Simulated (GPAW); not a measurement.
# A GW run on InSe (R3m) in GPAW, with inputs changed

What do changed inputs do to GW on InSe (R3m)?

Program: GPAW 26.7.0. Level of theory: LDA and many-body steps on it, plane waves. Results are calculated unless marked as measured.

Report form: the programs' logs are mostly left out.

The database entry behind the starting cell differs from later determinations by our own check (c about 1.5 % long), so it need not match the best structure at ambient conditions.

**1. The starting structure**

Symmetry: R3m, No. 160, trigonal system. Conventional cell: a = 4.000 Å, b = 4.000 Å, c = 25.320 Å, α = 90.00°, β = 90.00°, γ = 120.00°. Nearest to In lie 3 Se at 2.64 Å and 1 In at 2.82 Å. Nearest to In lie 3 Se at 2.63 Å and 1 In at 2.82 Å. Nearest to Se lie 3 In at 2.64 Å. Nearest to Se lie 3 In at 2.63 Å. Farther neighbours and most contacts between anions are not listed.

Structure file:

```cif
data_structure
_symmetry_space_group_name_H-M 'R3m:H'
_symmetry_Int_Tables_number 160
_cell_length_a 4.0000
_cell_length_b 4.0000
_cell_length_c 25.3200
_cell_angle_alpha 90.000
_cell_angle_beta 90.000
_cell_angle_gamma 120.000
_cell_volume 350.84
loop_
_atom_site_label
_atom_site_type_symbol
_atom_site_symmetry_multiplicity
_atom_site_Wyckoff_symbol
_atom_site_fract_x
_atom_site_fract_y
_atom_site_fract_z
_atom_site_occupancy
In1 In 3 a 0.00000 0.00000 0.00000 1
In2 In 3 a 0.66667 0.33333 0.22193 1
Se1 Se 3 a 0.33333 0.66667 0.05017 1
Se2 Se 3 a 0.00000 0.00000 0.17190 1
```

The cell and positions come from the Crystallography Open Database and are kept as given unless a step says otherwise.

**2. Base**

This step: GPAW 26.7.0; G0W0 on LDA, plane waves, PAW.

G0W0 replaces the xc potential by the self-energy, built once from these orbitals. Only a window of levels is corrected, while the sums run over the empty bands that the input names.

run.py reads:

```python
import json
import numpy as np
from gpaw.mpi import world
from gpaw.response.g0w0 import G0W0

gw = G0W0('full.gpw',
    filename='gw',
    kpts=[0, 12],
    bands=(17, 21),
    ecut=48,
    nbands=88,
    integrate_gamma='WS',
    ppa=True)
gw.calculate()
res = {mode: {k: v for k, v in r.items() if k != 'sigma_eskwn'}
       for mode, r in gw.all_results.items()}

if world.rank == 0:
    with open('result.json', 'w') as f:
        json.dump(res, f, default=lambda x: x.tolist())
```

Started as:

```sh
$ mpirun -n 8 gpaw python run.py
```

The job ended after 68 s (8 MPI ranks of AMD EPYC 9R45, shared host; peak memory 4.9 GiB; 9.1 min of CPU time).

Numbers from this step:

| Property | Result |
| --- | --- |
| G0W0 gap on the points computed | 0.9970 eV |
| least direct G0W0 gap on the computed points | 0.9970 eV |
| Z at the valence top | 0.7892 |
| Z at the conduction bottom | 0.8030 |
| starting gap on the mesh | 0.2086 eV |
| k of the valence top | 0.5, 0.5, 0.5 |
| k of the conduction bottom | 0.5, 0.5, 0.5 |

The gap on the mesh goes from 0.21 eV to 1.00 eV, a correction of +0.79 eV.

**3. Low response cutoff**

run.py: that of step 2 with these lines changed.

```diff
@@ -9,4 +9,4 @@
     bands=(17, 21),
-    ecut=48,
-    nbands=88,
+    ecut=20,
+    nbands=135,
     integrate_gamma='WS',
```

Started as:

```sh
$ mpirun -n 8 gpaw python run.py
```

Wall time 1.7 min (8 MPI ranks); peak memory 5 GiB; 14 min of CPU time.

Numbers from this step:

- G0W0 gap on the points computed: 0.8803 eV
- least direct G0W0 gap on the computed points: 0.8803 eV
- Z at the valence top: 0.8020
- Z at the conduction bottom: 0.8128
- starting gap on the mesh: 0.2086 eV
- k of the valence top: 0.5, 0.5, 0.5
- k of the conduction bottom: 0.5, 0.5, 0.5

**4. Unknown treatment of q = 0**

run.py: that of step 3 with these lines changed.

```diff
@@ -9,5 +9,5 @@
     bands=(17, 21),
-    ecut=20,
+    ecut=64,
     nbands=135,
-    integrate_gamma='WS',
+    integrate_gamma='analytic',
     ppa=True)
```

Started as:

```sh
$ mpirun -n 8 gpaw python run.py
```

Run time: 11 s. Hardware: 8 MPI ranks; peak memory 0.96 GiB.

The run stopped with an error after 11 s.

The fault put into this input: unknown treatment of q = 0.

**5. Side by side**

Times are wall times on 8 MPI ranks of AMD EPYC 9R45, shared host, good to a factor of about two.

```csv
run,mesh,bands,screening cutoff (eV),DFT gap (eV),gap on the mesh (eV),direct (eV),time
base,4×4×4,88,48,0.209,0.997,0.997,68 s
low response cutoff,4×4×4,135,20,0.209,0.880,0.880,1.7 min
```

**6. What came out**

- base: 0.997 eV
- low response cutoff: 0.880 eV
- known limits: not at the basis limit; no spin-orbit coupling

**Reading.** Low response cutoff: −0.117 eV against base (keys changed: ecut_chi and nbands; the shift is their joint effect). Bands and cutoff are finite, so the gap is not at the basis limit. The miss can reach some tenths of an eV and take either sign; the mesh is an error of its own. These stock PAW sets were not made for GW; the filled d or f shell of Se lies in the frozen core, which bears on start and correction. In the G0W0 runs levels were corrected at 2 k points alone, so a gap called «on the mesh» is the least over those, and an edge elsewhere would be missed. The many-body steps are scalar-relativistic: spin-orbit coupling is not in them.

[Paths, hosts, dates, memory and timing lines, banners, echoed tables and standing remarks are left out of the program output.]

[Logs are printed without paths, hosts, clocks, repeated set-up lines and the standing remarks that a program may print on its own settings, such as how far it seeks lower states.]

[Runs of the session that timed out or met a known fault of the program may be left out.]

[Hosts, paths, dates, database ids (printed as entryN), source tags and the programs' standing remarks are cut or masked in the printed files.]
